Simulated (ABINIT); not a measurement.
## A GW chain in ABINIT: K2Se (Fm-3m)

Wanted: ground state, empty states, screening and self-energy for K2Se (Fm-3m).

Program: ABINIT 10.8.3. Level of theory: LDA and many-body steps on it, plane waves. Results are calculated unless marked as measured.

This is a report of a sequence of runs, with most program output left out.

**1. The structure**

It takes space group Fm-3m (No. 225, cubic). Conventional cell: a = 7.676 Å, b = 7.676 Å, c = 7.676 Å, α = 90.00°, β = 90.00°, γ = 90.00°. K has 4 Se at 3.32 Å nearest. Nearest to Se lie 8 K at 3.32 Å. Farther neighbours and most contacts between anions are not listed.

The cell and positions come from the Crystallography Open Database and are kept as given unless a step says otherwise.

**2. Ground state**

This step: ABINIT 10.8.3; DFT, LDA, plane waves, norm-conserving pseudopotentials.

The ground-state density comes first.

Input file run.abi:

```
acell 3*1.0 Angstrom
rprim 
  -0.000000000000 3.838000000000 3.838000000000
  3.838000000000 -0.000000000000 3.838000000000
  3.838000000000 3.838000000000 -0.000000000000
ntypat 2
znucl 19 34
natom 3
typat 1 1 2
xred 
  0.250000000000 0.250000000000 0.250000000000
  0.750000000000 0.750000000000 0.750000000000
  0.000000000000 0.000000000000 0.000000000000
pp_dirpath "pseudos"
pseudos "K.upf, Se.upf"
ecut 39
ngkpt 6 6 6
nshiftk 1
shiftk 0 0 0
kptopt 1
chksymbreak 0
nband 22
occopt 1
tolvrs 1e-10
nstep 60
prtwf 0
optforces 0
optstress 0
indata_prefix "in"
outdata_prefix "out"
tmpdata_prefix "tmp"
```

Started as:

```console
OMP_NUM_THREADS=1 mpirun -n 4 abinit run.abi > log
```

Elapsed: 42 s, on 4 MPI ranks of Intel Xeon Platinum 8488C (Sapphire Rapids), shared host; peak memory 0.52 GiB; 2.8 min of CPU time.

This step gave:

```yaml
total_energy: -4929.2382 eV
gap: 1.896 eV
k_of_the_valence_top: 0.5, 0.5, 0
k_of_the_conduction_bottom: 0, 0, 0
least_direct_gap: 2.037 eV
```

The gap is indirect, with the least direct gap 0.14 eV higher.

**3. Empty states on the mesh, 2×2×2 mesh, 78 bands**

The sums over transitions need many empty states on a uniform mesh; this step solves for them.

run.abi: that of step 2 with these lines changed.

```diff
@@ -16,3 +16,3 @@
 ecut 39
-ngkpt 6 6 6
+ngkpt 2 2 2
 nshiftk 1
@@ -21,9 +21,10 @@
 chksymbreak 0
-nband 22
-occopt 1
-tolvrs 1e-10
+iscf -2
+irdden 1
+istwfk *1
+nband 78
+nbdbuf 6
+tolwfr 1e-09
 nstep 60
-prtwf 0
-optforces 0
-optstress 0
+prtvol 0
 indata_prefix "in"
```

It took 23 s on 4 MPI ranks; peak memory 0.4 GiB.

This step gave:

```
gap                                                           : 1.896 eV
k of the valence top                                          : 0.5, 0.5, 0
k of the conduction bottom                                    : 0, 0, 0
least direct gap                                              : 2.037 eV
k points computed                                             : 3
lowest point of the top converged band, above the valence top : 30.59 eV
```

On this mesh the gap is 1.896 eV.

**4. Screening, 2×2×2 mesh, 72 bands, screening to 98 eV**

The RPA dielectric matrix is built and inverted for each q.

This step: RPA screening on LDA, plane waves, norm-conserving pseudopotentials.

run.abi: that of step 3 with these lines changed.

```diff
@@ -21,10 +21,11 @@
 chksymbreak 0
-iscf -2
-irdden 1
 istwfk *1
-nband 78
-nbdbuf 6
-tolwfr 1e-09
-nstep 60
-prtvol 0
+occopt 1
+irdwfk 1
+optdriver 3
+nband 72
+ecuteps 3.6
+inclvkb 2
+awtr 1
+symchi 1
 indata_prefix "in"
```

Wall time 8.7 s (4 MPI ranks); peak memory 0.95 GiB; 34 s of CPU time.

Numbers from this step:

```yaml
eps_infinity_with_local_fields_on_this_mesh_along_the_program_s_q_direction: 4.740
the_same_without_local_fields: 5.783
plasma_frequency: 20.36 eV
plane_waves_in_the_screening_matrix: 259
```

Local fields lower ε∞ by 18 %. On a Γ-centred mesh this coarse the value itself is usually too large, while a short band sum pulls it down.

**5. Self-energy, 2×2×2 mesh, 72 bands, screening to 98 eV**

The self-energy is evaluated for the states that the input lists, and the levels follow from it, in one-shot runs by the linearised quasiparticle equation.

This step: G0W0 on LDA, plane waves, norm-conserving pseudopotentials.

run.abi: that of step 4 with these lines changed.

```diff
@@ -24,8 +24,17 @@
 irdwfk 1
-optdriver 3
+optdriver 4
 nband 72
+gwcalctyp 0
+ecutsigx 39
+symsigma 1
+nkptgw 2
+kptgw 
+  0.5000000000 0.5000000000 0.0000000000
+  0.0000000000 0.0000000000 0.0000000000
+bdgw 
+  16 19
+  15 20
 ecuteps 3.6
-inclvkb 2
-awtr 1
-symchi 1
+irdscr 1
+ppmodel 1
 indata_prefix "in"
```

The job ended after 6.3 s (4 MPI ranks; peak memory 0.99 GiB).

Numbers from this step:

```
G0W0 gap on the points computed              : 3.570 eV
starting gap on the mesh                     : 1.896 eV
k of the valence top                         : 0.5, 0.5, 0
k of the conduction bottom                   : 0, 0, 0
Z at the valence top                         : 0.791
Z at the conduction bottom                   : 0.832
least direct G0W0 gap on the computed points : 3.666 eV
```

The gap on the mesh goes from 1.90 eV to 3.57 eV, a correction of +1.67 eV.

Limits: finite bands, cutoff and mesh; exchange with frozen shells missing; no spin-orbit coupling; coarse k mesh. v1 is the top filled band, c1 the lowest empty one. Levels before and after the correction, in eV, zero at the valence-band top of each column:

|  | conduction bottom | valence top |
| --- | --- | --- |
| Kohn-Sham | 1.90 | 0.00 |
| G0W0 | 3.57 | 0.00 |

|  | level | energy (eV) |
| --- | --- | --- |
| Kohn-Sham | (0.5 0.5 0) v2-v1 | 0.000 |
| Kohn-Sham | (0.5 0.5 0) c1 | 3.187 |
| Kohn-Sham | (0.5 0.5 0) c2 | 4.740 |
| Kohn-Sham | Γ v3-v1 | -0.142 |
| Kohn-Sham | Γ c1 | 1.896 |
| Kohn-Sham | Γ c2-c3 | 5.158 |
| G0W0 | (0.5 0.5 0) v2-v1 | 0.000 |
| G0W0 | (0.5 0.5 0) c1 | 4.802 |
| G0W0 | (0.5 0.5 0) c2 | 7.106 |
| G0W0 | Γ v3-v1 | -0.096 |
| G0W0 | Γ c1 | 3.570 |
| G0W0 | Γ c2-c3 | 7.789 |

**6. Where the time went**

Times are wall times on 4 MPI ranks of Intel Xeon Platinum 8488C (Sapphire Rapids), shared host, good to a factor of about two.

| step | time | share | memory (GiB) |
| --- | --- | --- | --- |
| ground state | 42 s | 52 % | 0.52 |
| empty states on the mesh | 23 s | 29 % | 0.4 |
| screening | 8.7 s | 11 % | 0.95 |
| self-energy | 6.3 s | 8 % | 0.99 |

**7. Summary of results**

* LDA gap: 1.90 eV, indirect
* G0W0 gap on the mesh: 3.57 eV
* GW settings: 2×2×2 mesh, 72 bands, screening to 98 eV, Godby-Needs plasmon pole
* known limits: not at the basis limit; exchange with frozen shells missing; no spin-orbit coupling; coarse k mesh

**Reading.** G0W0 moves the gap on the mesh from 1.90 eV to 3.57 eV (+1.67 eV), with Z of 0.79 and 0.83 at the edges. Local fields lower the RPA ε∞ on this mesh from 5.78 to 4.74; a Γ-centred mesh this coarse tends to raise both, most where the direct gap is narrow, while a short band sum lowers them. Only 2 of the mesh's irreducible points were corrected, so a valley elsewhere could overtake. The dearest step here is «ground state». Bands and cutoff are finite, so the gap is not at the basis limit. The miss can reach some tenths of an eV and take either sign; the mesh is an error of its own. In the G0W0 run levels were corrected at 2 k points alone, so a gap called «on the mesh» is the least over those, and an edge elsewhere would be missed. The 2×2×2 mesh is coarse for this cell, which bears on the long-range parts of exchange and screening. The norm-conserving file of at least one element keeps a d shell over frozen s and p shells of the same row. Exchange with those shells is missing from the self-energy, an error of 0.3 to 0.9 eV in cases checked, whose sign depends on which edge lies on those atoms. The many-body steps are scalar-relativistic: spin-orbit coupling is not in them.

[Paths, hosts, dates, memory and timing lines, banners, echoed tables and standing remarks are left out of the program output.]

[Logs are printed without paths, hosts, clocks, repeated set-up lines and the standing remarks that a program may print on its own settings, such as how far it seeks lower states.]

[Runs of the session that timed out or met a known fault of the program may be left out.]

[Hosts, paths, dates, database ids (printed as entryN), source tags and the programs' standing remarks are cut or masked in the printed files.]

[G0W0 gaps are taken among the corrected bands and points alone; a level outside them can change the order at an edge.]

[Where the unnamed code stands beside ABINIT at settings called matched, ABINIT's density can come from a denser mesh and the files from another edition; pairs whose starting gaps differed by over 0.03 eV were left out, so agreement reads better than it is.]
